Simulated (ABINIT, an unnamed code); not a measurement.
# MgS (F-43m): Bethe-Salpeter spectra with ABINIT, part 2 of 3

Aim: the absorption spectrum of MgS (F-43m) with electron-hole interaction, and what each part of the kernel does.

ABINIT 10.8.3.22 (patched build) and the unnamed code; LDA and many-body steps on it, plane waves. Known limits of the many-body steps: not at the basis limit; coarse k mesh; bindings not settled in the k mesh.

So far. Step 5 (Excitons): The lowest state lies at 4.243 eV, 0.659 eV under the direct gap. Step 6 (Triplet (no exchange term)): The lowest triplet lies at 4.217 eV; without spin-orbit coupling triplets are dark, so no spectrum is read.

## 7. Beyond Tamm-Dancoff

Level of this step: Bethe-Salpeter equation on LDA with a scissors shift, plane waves, norm-conserving pseudopotentials (ABINIT).

Input file run.abi:

```
acell 3*1.0 Angstrom
rprim 
  -0.000000000000 2.833120046800 2.833120046800
  2.833120046800 -0.000000000000 2.833120046800
  2.833120046800 2.833120046800 -0.000000000000
ntypat 2
znucl 12 16
natom 2
typat 1 2
xred 
  0.000000000000 0.000000000000 0.000000000000
  0.750000000000 0.750000000000 0.750000000000
pp_dirpath "pseudos"
pseudos "Mg.upf, S.upf"
ecut 38
ngkpt 4 4 4
nshiftk 1
shiftk 0 0 0
kptopt 1
chksymbreak 0
istwfk *1
occopt 1
irdwfk 1
optdriver 99
bs_calctype 1
mbpt_sciss 1.737 eV
bs_loband 6
nband 10
bs_exchange_term 1
bs_coulomb_term 11
bs_coupling 1
bs_algorithm 1
bs_freq_mesh 0 9 0.05 eV
zcut 0.15 eV
ecuteps 3.6
ecutwfn 19
inclvkb 2
irdscr 1
indata_prefix "in"
outdata_prefix "out"
tmpdata_prefix "tmp"
```

The run is started by

```bash
$ abinit run.abi > log
```

Numbers of over 12 decimals in the logs are rounded to 6 here.

Log:

```text
.Version 10.8.3.22 of ABINIT. v10.8.2 released Aug 2026.

 Symmetries : space group F-4 3 m (#216); Bravais cF (face-center cubic)
[... echo of the input left out ...]
== DATASET  1 ==================================================================
-   mpi_nproc: 1, omp_nthreads: -1 (-1 if OMP is not activated)

--- !DatasetInfo
iteration_state: {dtset: 1, }
dimensions: {natom: 2, nkpt: 8, mband: 10, nsppol: 1, nspinor: 1, nspden: 1, mpw: 1243, }
cutoff_energies: {ecut:  19.0, pawecutdg:  -1.0, }
electrons: {nelect:   1.60000000E+01, charge:   0.00000000E+00, occopt:   1.00000000E+00, tsmear:   1.00000000E-02, }

 Exciton: Calculation of dielectric properties by solving the Bethe-Salpeter equation
 in frequency domain and reciprocal space on a transitions basis set.
 Based on a program developed by L. Reining, V. Olevano, F. Sottile,
 S. Albrecht, and G. Onida. Incorporated in ABINIT by M. Giantomassi.

.Using double precision arithmetic ; gwpc =  8

[... cell and pseudopotentials left out ...]
--------------------------------------------------------------------------------

 ==== K-mesh for the wavefunctions ====
 Number of points in the irreducible wedge :     8
[... list of points left out ...]
 Together with 24 symmetry operations and time-reversal symmetry
 yields    64 points in the full Brillouin Zone.

 ==== Q-mesh for the screening function ====
 Number of points in the irreducible wedge :     8
[... list of points left out ...]
 Together with 24 symmetry operations and time-reversal symmetry
 yields    64 points in the full Brillouin Zone.

 vcoul_init : cutoff-mode = AUXILIARY_FUNCTION
 q-points for optical limit:   1
     1)      0.000010    0.000020    0.000030
 setmesh: FFT mesh size selected  =    24x   24x   24
[...]
q = (  0.983905  0.000000  0.000000) [r.l.u.]
 q = (  0.000000  0.983905  0.000000) [r.l.u.]
 q = (  0.000000  0.000000  0.983905) [r.l.u.]
 q = (  0.000000  0.852087  0.852087) [r.l.u.]
 q = (  0.852087  0.000000  0.852087) [r.l.u.]
 q = (  0.852087  0.852087  0.000000) [r.l.u.]
 Number of electrons calculated from density =   15.9570; Expected =   16.0000
 average of density, n =  0.051991
 r_s =    1.6621
 omega_plasma =   21.9948 [eV]

. Writing resonant excitonic Hamiltonian on file out_BSR; file size=   0.00 [Gb].
. Writing coupling excitonic Hamiltonian on file out_BSC; file size=   0.00 [Gb].
. Direct diagonalization of the full excitonic Hamiltonian, Matrix size= 768
. Using LAPACK sequential version to solve FHv = ev with H positive definite.
 First excitonic eigenvalue:    4.25 [eV].
 Last  excitonic eigenvalue:   11.77 [eV].

 GW  direct gap       4.90  0.00 [eV]
 EXC direct gap       4.25  0.00 [eV]
 EXC binding energy   0.66  0.00 [eV]

 Excitonic eigenvalues up to the GW energy gap [eV]
385 (  4.25  0.00)
386 (  4.25  0.00)
387 (  4.25  0.00)

 Macroscopic dielectric function:
 omega [eV] <KS_RPA_nlf>  <GW_RPA_nlf>  <BSE>
   0.0000   4.2504   0.0000   3.4737   0.0000   3.7933  -0.0000
   0.0500   4.2507   0.0018   3.4738   0.0007   3.7935   0.0012
   0.1000   4.2516   0.0036   3.4741   0.0014   3.7940   0.0024
[...]
0.4000   4.2694   0.0144   3.4813   0.0057   3.8059   0.0095
   0.4500   4.2745   0.0163   3.4833   0.0065   3.8092   0.0108

 Writing KS-RPA macroscopic dielectric function without local fields to file: out_RPA_NLF_MDF
 Writing GW-RPA macroscopic dielectric function without local fields to file: out_GW_NLF_MDF
 Writing EXC Macroscopic dielectric function to file: out_EXC_MDF

== END DATASET(S) ==============================================================
================================================================================

 -outvars: echo values of variables after computation  --------
           etotal      0.0000000000E+00
            nband          10
             nkpt           8
          spgroup         216
 [... the other variables as echoed above ...]

 Calculation completed.
```

The job ended (1 MPI rank of Arm Neoverse V2, shared host).

Numbers from this step:

- direct gap of the transition levels: 4.902 eV
- transitions in the window: 384
- lowest state: 4.25 eV
- binding of the lowest state below the direct gap: 0.6520 eV
- Coulomb term of one mesh cell: 0.6569 eV

The binding is 0.99 times the screened Coulomb term of one mesh cell (0.66 eV), so it is not shown settled.

The lowest state lies at 4.250 eV, 0.652 eV under the direct gap.

The ε₂ has structure finer than the step of the table below, so its rows give means over 0.2 eV, whole bins alone (the curve runs from 0 to 9 eV). Peaks (eV: height): BSE 4.25: 6.34, 5.75: 19.7, 6.85: 7.94, 7.60: 7.64; no electron-hole interaction 4.90: 3.48, 6.60: 11.0, 7.45: 15.2, 8.25: 11.0; Kohn-Sham, no shift 3.15: 3.44, 4.90: 11.0, 5.70: 15.1, 6.50: 11.1, 7.70: 5.64.

Mean over the three Cartesian directions of q; broadening 0.15 eV; transition window only. Limits: finite bands, cutoff and mesh; coarse k mesh; exciton not shown settled in the k mesh. Table of ε₂ by photon energy; means over each step:

| photon energy (eV) | BSE | no electron-hole interaction | Kohn-Sham, no shift |
| --- | --- | --- | --- |
| 0.2 | 0.00475 | 0.00285 | 0.00714 |
| 0.4 | 0.00957 | 0.00575 | 0.0145 |
| 0.6 | 0.0146 | 0.00869 | 0.0221 |
| 0.8 | 0.0198 | 0.0117 | 0.0304 |
| 1.0 | 0.0254 | 0.0149 | 0.0396 |
| 1.2 | 0.0315 | 0.0183 | 0.0499 |
| 1.4 | 0.0383 | 0.0219 | 0.0621 |
| 1.6 | 0.0458 | 0.0257 | 0.0769 |
| 1.8 | 0.0545 | 0.0299 | 0.0957 |
| 2.0 | 0.0647 | 0.0346 | 0.121 |
| 2.2 | 0.0768 | 0.0398 | 0.158 |
| 2.4 | 0.0918 | 0.0457 | 0.218 |
| 2.6 | 0.111 | 0.0525 | 0.335 |
| 2.8 | 0.135 | 0.0605 | 0.637 |
| 3.0 | 0.170 | 0.0700 | 1.76 |
| 3.2 | 0.220 | 0.0816 | 2.99 |
| 3.4 | 0.302 | 0.0964 | 1.29 |
| 3.6 | 0.454 | 0.116 | 0.683 |
| 3.8 | 0.808 | 0.143 | 0.599 |
| 4.0 | 1.98 | 0.185 | 0.698 |
| 4.2 | 5.29 | 0.257 | 0.986 |
| 4.4 | 3.51 | 0.408 | 1.74 |
| 4.6 | 1.43 | 0.850 | 4.22 |
| 4.8 | 1.05 | 2.43 | 9.24 |
| 5.0 | 1.20 | 2.52 | 8.88 |
| 5.2 | 1.85 | 0.991 | 7.52 |
| 5.4 | 3.97 | 0.636 | 7.31 |
| 5.6 | 12.2 | 0.621 | 12.0 |
| 5.8 | 16.2 | 0.769 | 11.7 |
| 6.0 | 6.56 | 1.15 | 4.95 |
| 6.2 | 4.62 | 2.22 | 4.50 |
| 6.4 | 4.78 | 5.67 | 8.75 |
| 6.6 | 5.79 | 10.1 | 8.48 |
| 6.8 | 7.39 | 8.09 | 5.77 |
| 7.0 | 4.49 | 7.14 | 4.17 |
| 7.2 | 2.68 | 8.37 | 3.01 |
| 7.4 | 4.06 | 13.5 | 3.83 |
| 7.6 | 7.10 | 8.98 | 5.18 |
| 7.8 | 5.08 | 4.27 | 5.01 |
| 8.0 | 3.64 | 5.39 | 4.13 |
| 8.2 | 2.22 | 9.94 | 3.14 |
| 8.4 | 2.01 | 6.99 | 1.30 |
| 8.6 | 2.63 | 5.58 | 0.789 |
| 8.8 | 3.40 | 3.51 | 0.678 |

## 8. RPA with local fields (no direct term)

run.abi: that of step 7 with these lines changed.

```diff
@@ -27,8 +27,8 @@
 bs_loband 6
-nband 10
+nband 12
 bs_exchange_term 1
-bs_coulomb_term 11
-bs_coupling 1
-bs_algorithm 1
-bs_freq_mesh 0 9 0.05 eV
+bs_coulomb_term 0
+bs_coupling 0
+bs_algorithm 2
+bs_freq_mesh 0 11 0.1 eV
 zcut 0.15 eV
@@ -38,2 +38,4 @@
 irdscr 1
+bs_haydock_niter 300
+bs_haydock_tol -0.02 0
 indata_prefix "in"
```

The run is started by

```bash
$ abinit run.abi > log
```

Log:

```text
.Version 10.8.3.22 of ABINIT. v10.8.2 released Aug 2026.

 Symmetries : space group F-4 3 m (#216); Bravais cF (face-center cubic)
[... echo of the input left out ...]
== DATASET  1 ==================================================================
-   mpi_nproc: 1, omp_nthreads: -1 (-1 if OMP is not activated)

--- !DatasetInfo
iteration_state: {dtset: 1, }
dimensions: {natom: 2, nkpt: 8, mband: 12, nsppol: 1, nspinor: 1, nspden: 1, mpw: 1243, }
cutoff_energies: {ecut:  19.0, pawecutdg:  -1.0, }
[...]
0.1000   4.8906   0.0038   4.0088   0.0016   3.7710   0.0013
   0.2000   4.8944   0.0076   4.0103   0.0031   3.7723   0.0027
[...]
0.8000   4.9726   0.0324   4.0421   0.0129   3.7993   0.0110
   0.9000   4.9956   0.0371   4.0512   0.0146   3.8071   0.0124

== END DATASET(S) ==============================================================
================================================================================

 -outvars: echo values of variables after computation  --------
           etotal      0.0000000000E+00
            nband          12
             nkpt           8
          spgroup         216
 [... the other variables as echoed above ...]

 Calculation completed.
```

Numbers from this step:

| Item | Value |
| --- | --- |
| direct gap of the transition levels | 4.902 eV |
| transitions in the window | 768 |

The ε₂ has structure finer than the step of the table below, so its rows give means over 0.25 eV, whole bins alone (the curve runs from 0 to 10.9 eV). Peaks (eV: height): BSE 4.900: 3.42, 6.700: 8.98, 7.500: 12.5, 8.300: 8.20, 10.100: 7.92; no electron-hole interaction 4.900: 3.49, 6.600: 11.0, 7.400: 14.2, 8.200: 10.9, 9.900: 9.17; Kohn-Sham, no shift 3.200: 3.33, 4.900: 11.1, 5.700: 15.2, 6.500: 11.2, 8.100: 9.69, 9.600: 5.75.

Mean over the three Cartesian directions of q; broadening 0.15 eV; transition window only. Limits: finite bands, cutoff and mesh; coarse k mesh. Table of ε₂ by photon energy; means over each step:

| photon energy (eV) | BSE | no electron-hole interaction | Kohn-Sham, no shift |
| --- | --- | --- | --- |
| 0.25 | 0.00335 | 0.00392 | 0.00956 |
| 0.50 | 0.00673 | 0.00790 | 0.0195 |
| 0.75 | 0.0102 | 0.0120 | 0.0302 |
| 1.00 | 0.0139 | 0.0164 | 0.0422 |
| 1.25 | 0.0179 | 0.0210 | 0.0561 |
| 1.50 | 0.0221 | 0.0260 | 0.0732 |
| 1.75 | 0.0268 | 0.0315 | 0.0956 |
| 2.00 | 0.0321 | 0.0377 | 0.127 |
| 2.25 | 0.0382 | 0.0448 | 0.178 |
| 2.50 | 0.0453 | 0.0530 | 0.279 |
| 2.75 | 0.0539 | 0.0629 | 0.563 |
| 3.00 | 0.0645 | 0.0752 | 1.83 |
| 3.25 | 0.0783 | 0.0909 | 2.51 |
| 3.50 | 0.0972 | 0.112 | 0.941 |
| 3.75 | 0.125 | 0.143 | 0.625 |
| 4.00 | 0.172 | 0.195 | 0.725 |
| 4.25 | 0.266 | 0.298 | 1.16 |
| 4.50 | 0.549 | 0.607 | 2.82 |
| 4.75 | 1.82 | 1.97 | 7.88 |
| 5.00 | 2.46 | 2.42 | 8.98 |
| 5.25 | 0.883 | 0.903 | 7.28 |
| 5.50 | 0.549 | 0.633 | 9.46 |
| 5.75 | 0.598 | 0.744 | 12.3 |
| 6.00 | 0.917 | 1.21 | 5.46 |
| 6.25 | 2.08 | 2.99 | 5.54 |
| 6.50 | 5.92 | 8.14 | 9.45 |
| 6.75 | 8.02 | 8.89 | 6.33 |
| 7.00 | 6.39 | 7.27 | 4.45 |
| 7.25 | 6.95 | 9.76 | 3.53 |
| 7.50 | 10.4 | 12.1 | 5.61 |
| 7.75 | 4.98 | 5.21 | 7.74 |
| 8.00 | 3.74 | 5.78 | 8.03 |
| 8.25 | 6.82 | 9.41 | 6.31 |
| 8.50 | 4.93 | 6.23 | 2.39 |
| 8.75 | 3.46 | 4.34 | 2.27 |
| 9.00 | 2.17 | 3.59 | 2.97 |
| 9.25 | 2.56 | 5.75 | 3.39 |
| 9.50 | 2.76 | 7.77 | 4.90 |
| 9.75 | 3.20 | 8.13 | 4.85 |
| 10.00 | 5.85 | 6.00 | 2.88 |
| 10.25 | 4.62 | 2.30 | 2.05 |
| 10.50 | 2.09 | 2.32 | 1.76 |
| 10.75 | 1.96 | 3.00 | 0.875 |

## 9. Dielectric constant by perturbation theory

This step: unnamed code; DFT, LDA, linear response to an electric field, plane waves, PAW.

ε∞ sets how strongly the crystal screens. Perturbation theory gives it with local fields and without a sum over empty bands.

Input file input.yaml:

```yaml
crystal:
  lattice:
    - [0.0, 2.8331200468, 2.8331200468]
    - [2.8331200468, 0.0, 2.8331200468]
    - [2.8331200468, 2.8331200468, 0.0]
  atoms:
    - { symbol: Mg, position: [0.0, 0.0, 0.0] }
    - { symbol: S, position: [0.75, 0.75, 0.75] }
kpoints:
  mp_grid: { grid: [6, 6, 6] }
hamiltonian:
  xc: lda
scf:
  occupations: { method: fixed }
dielectric: {}
```

The run is started by

```bash
$ dft run input.yaml --threads 1 --pin off --max-ram 1382MiB --backend cpu --events-out ev --progress --plain --runs-dir out
```

Log:

```text
Engine: dft, aarch64-unknown-linux-gnu
Pseudopotentials: kind: paw
Pseudopotential: Mg, paw, valence charge 10, recommended cutoff 420 eV (normal), Mg.paw
Pseudopotential: S, paw, valence charge 6, recommended cutoff 420 eV (normal), S.paw
Functional definition: SPW92
  exchange = slater_x
  correlation = pw_c
Crystal: 2 atoms, lattice volume = 45.480 Å³
[...]
site 0:
         1.89172   -0.00000   -0.00000
         0.00000    1.89172    0.00000
        -0.00000    0.00000    1.89172
    site 1:
        -1.89172    0.00000    0.00000
        -0.00000   -1.89172   -0.00000
         0.00000   -0.00000   -1.89172
  Z* charge neutrality: 2.204e-4 e pre-enforcement
  solved inside a basis spanned on kpoints, on 6×6×6 k-points, its susceptibility summed on 10×10×10: ε∞ is read to err by 9.6e-3, Z* by 1.1e-2 e (field_mesh: kpoints solves on kpoints); Z* is corrected for what the basis lacks
[key lines of the parts left out:]
SCF converged after 7 iterations
Free energy (F): -2773.992060 eV
Fermi energy:    2.900154 eV
```

It took 13 s on 1 thread; peak memory 0.35 GiB.

The field response gives a mean ε∞ of 4.19, which the model screening below takes as its input.

## 10. Model screening

This step: ABINIT 10.8.3.22 (patched build); Bethe-Salpeter equation on LDA with a scissors shift, plane waves, norm-conserving pseudopotentials.

run.abi: that of step 8 with these lines changed.

```diff
@@ -29,3 +29,3 @@
 bs_exchange_term 1
-bs_coulomb_term 0
+bs_coulomb_term 21
 bs_coupling 0
@@ -37,3 +37,4 @@
 inclvkb 2
-irdscr 1
+mdf_epsinf 4.19
+irdden 1
 bs_haydock_niter 300
```

The run is started by

```bash
$ abinit run.abi > log
```

Log:

```text
.Version 10.8.3.22 of ABINIT. v10.8.2 released Aug 2026.

 Symmetries : space group F-4 3 m (#216); Bravais cF (face-center cubic)
[... echo of the input left out ...]
== DATASET  1 ==================================================================
-   mpi_nproc: 1, omp_nthreads: -1 (-1 if OMP is not activated)

--- !DatasetInfo
iteration_state: {dtset: 1, }
dimensions: {natom: 2, nkpt: 8, mband: 12, nsppol: 1, nspinor: 1, nspden: 1, mpw: 1243, }
cutoff_energies: {ecut:  19.0, pawecutdg:  -1.0, }
[...]
0.1000   4.8906   0.0038   4.0088   0.0016   4.3896   0.0025
   0.2000   4.8944   0.0076   4.0103   0.0031   4.3921   0.0050
[...]
0.8000   4.9726   0.0324   4.0421   0.0129   4.4429   0.0208
   0.9000   4.9956   0.0371   4.0512   0.0146   4.4577   0.0237

== END DATASET(S) ==============================================================
================================================================================

 -outvars: echo values of variables after computation  --------
           etotal      0.0000000000E+00
            nband          12
             nkpt           8
          spgroup         216
 [... the other variables as echoed above ...]

 Calculation completed.
```

This step gave:

* direct gap of the transition levels: 4.902 eV
* transitions in the window: 768
* Coulomb term of one mesh cell: 0.6842 eV

Mean over the three Cartesian directions of q; broadening 0.15 eV; transition window only. Limits: finite bands, cutoff and mesh; coarse k mesh; exciton not shown settled in the k mesh. The ε₂ by photon energy; read off at these points:

| photon energy (eV) | BSE | no electron-hole interaction | Kohn-Sham, no shift |
| --- | --- | --- | --- |
| 0.00 | 0 | 0 | 0 |
| 0.30 | 0.00753 | 0.0047 | 0.0115 |
| 0.60 | 0.0153 | 0.0095 | 0.0236 |
| 0.90 | 0.0237 | 0.0146 | 0.0371 |
| 1.20 | 0.033 | 0.02 | 0.0529 |
| 1.50 | 0.0437 | 0.0260 | 0.0729 |
| 1.80 | 0.0566 | 0.0326 | 0.100 |
| 2.10 | 0.0728 | 0.0403 | 0.143 |
| 2.40 | 0.0941 | 0.0495 | 0.223 |
| 2.70 | 0.124 | 0.0607 | 0.440 |
| 2.90 | 0.153 | 0.0697 | 0.951 |
| 3.20 | 0.220 | 0.0871 | 3.33 |
| 3.50 | 0.359 | 0.112 | 0.839 |
| 3.80 | 0.781 | 0.150 | 0.606 |
| 4.10 | 3.44 | 0.221 | 0.816 |
| 4.20 | 5.65 | 0.262 | 0.986 |
| 4.40 | 2.78 | 0.407 | 1.69 |
| 4.70 | 1.02 | 1.34 | 6.62 |
| 5.00 | 1.10 | 2.54 | 8.57 |
| 5.30 | 2.20 | 0.731 | 6.66 |
| 5.60 | 9.28 | 0.63 | 11.8 |
| 5.80 | 19.1 | 0.777 | 12.0 |
| 5.90 | 12.8 | 0.922 | 7.05 |
| 6.20 | 5.76 | 2.14 | 4.34 |
| 6.50 | 6.04 | 8.36 | 11.2 |
| 6.80 | 8.88 | 7.68 | 5.90 |
| 7.10 | 2.88 | 6.59 | 3.35 |
| 7.40 | 4.18 | 14.2 | 4.32 |
| 7.60 | 7.72 | 8.57 | 6.58 |
| 7.70 | 6.23 | 5.34 | 8.16 |
| 8.00 | 4.14 | 5.20 | 7.70 |
| 8.20 | 2.20 | 10.9 | 7.97 |
| 8.50 | 2.39 | 5.77 | 2.15 |
| 8.80 | 3.88 | 3.56 | 2.45 |
| 9.10 | 4.72 | 3.89 | 3.12 |
| 9.30 | 7.45 | 6.26 | 3.35 |
| 9.40 | 6.51 | 7.53 | 4.03 |
| 9.70 | 1.86 | 7.10 | 5.23 |
| 10.00 | 2.10 | 5.71 | 2.74 |
| 10.30 | 2.65 | 1.95 | 2.04 |
| 10.60 | 3.72 | 2.81 | 1.27 |
| 10.90 | 4.50 | 3.24 | 0.783 |

## 11. Empty states on the mesh, 4×4×4 mesh, 22 bands

This step: DFT, LDA, plane waves, norm-conserving pseudopotentials.

Input file run.abi:

```
acell 3*1.0 Angstrom
rprim 
  -0.000000000000 2.833120046800 2.833120046800
  2.833120046800 -0.000000000000 2.833120046800
  2.833120046800 2.833120046800 -0.000000000000
ntypat 2
znucl 12 16
natom 2
typat 1 2
xred 
  0.000000000000 0.000000000000 0.000000000000
  0.750000000000 0.750000000000 0.750000000000
pp_dirpath "pseudos"
pseudos "Mg.upf, S.upf"
ecut 38
ngkpt 4 4 4
nshiftk 1
shiftk 0.11 0.21 0.31
kptopt 3
chksymbreak 0
iscf -2
irdden 1
istwfk *1
nband 22
nbdbuf 4
tolwfr 1e-09
nstep 60
prtvol 0
indata_prefix "in"
outdata_prefix "out"
tmpdata_prefix "tmp"
```

The run is started by

```bash
$ abinit run.abi > log
```

Log:

```text
.Version 10.8.3.22 of ABINIT. v10.8.2 released Aug 2026.

 Symmetries : space group F-4 3 m (#216); Bravais cF (face-center cubic)
[... echo of the input left out ...]
== DATASET  1 ==================================================================
-   mpi_nproc: 1, omp_nthreads: -1 (-1 if OMP is not activated)

--- !DatasetInfo
iteration_state: {dtset: 1, }
dimensions: {natom: 2, nkpt: 64, mband: 22, nsppol: 1, nspinor: 1, nspden: 1, mpw: 3458, }
cutoff_energies: {ecut:  38.0, pawecutdg:  -1.0, }
[...]
-2.63992   -1.44285   -1.44285   -1.44285   -0.36452    0.04008    0.04637    0.04738
   0.17295    0.32835    0.33464    0.33556    0.42819    0.44043    0.54008    0.55247
   0.55579    0.56572    0.69065    0.89532    0.90210    0.92332
 prteigrs : prtvol=0 or 1, do not print more k-points.

== END DATASET(S) ==============================================================
================================================================================

 -outvars: echo values of variables after computation  --------
            nband          22
             nkpt          64
          spgroup         216
 [... the other variables as echoed above ...]

 Calculation completed.
```

Numbers from this step:

```yaml
gap: 3.417 eV
k_of_the_valence_top: 0.0275, 0.0525, 0.0775
k_of_the_conduction_bottom: 0.0275, 0.0525, 0.0775
least_direct_gap: 3.417 eV
k_points_computed: 64
lowest_point_of_the_top_converged_band_above_the_valence_top: 14.10 eV
```

On this mesh the gap is 3.417 eV.

(Continued in part 3 of 3.)

[Paths, hosts, dates, memory and timing lines, banners, echoed tables and standing remarks are left out of the program output.]

[Logs are printed without paths, hosts, clocks, repeated set-up lines and the standing remarks that a program may print on its own settings, such as how far it seeks lower states.]

[Runs of the session that timed out or met a known fault of the program may be left out.]

[Hosts, paths, dates, database ids (printed as entryN), source tags and the programs' standing remarks are cut or masked in the printed files.]

[G0W0 gaps are taken among the corrected bands and points alone; a level outside them can change the order at an edge.]

[Where the unnamed code stands beside ABINIT at settings called matched, ABINIT's density can come from a denser mesh and the files from another edition; pairs whose starting gaps differed by over 0.03 eV were left out, so agreement reads better than it is.]
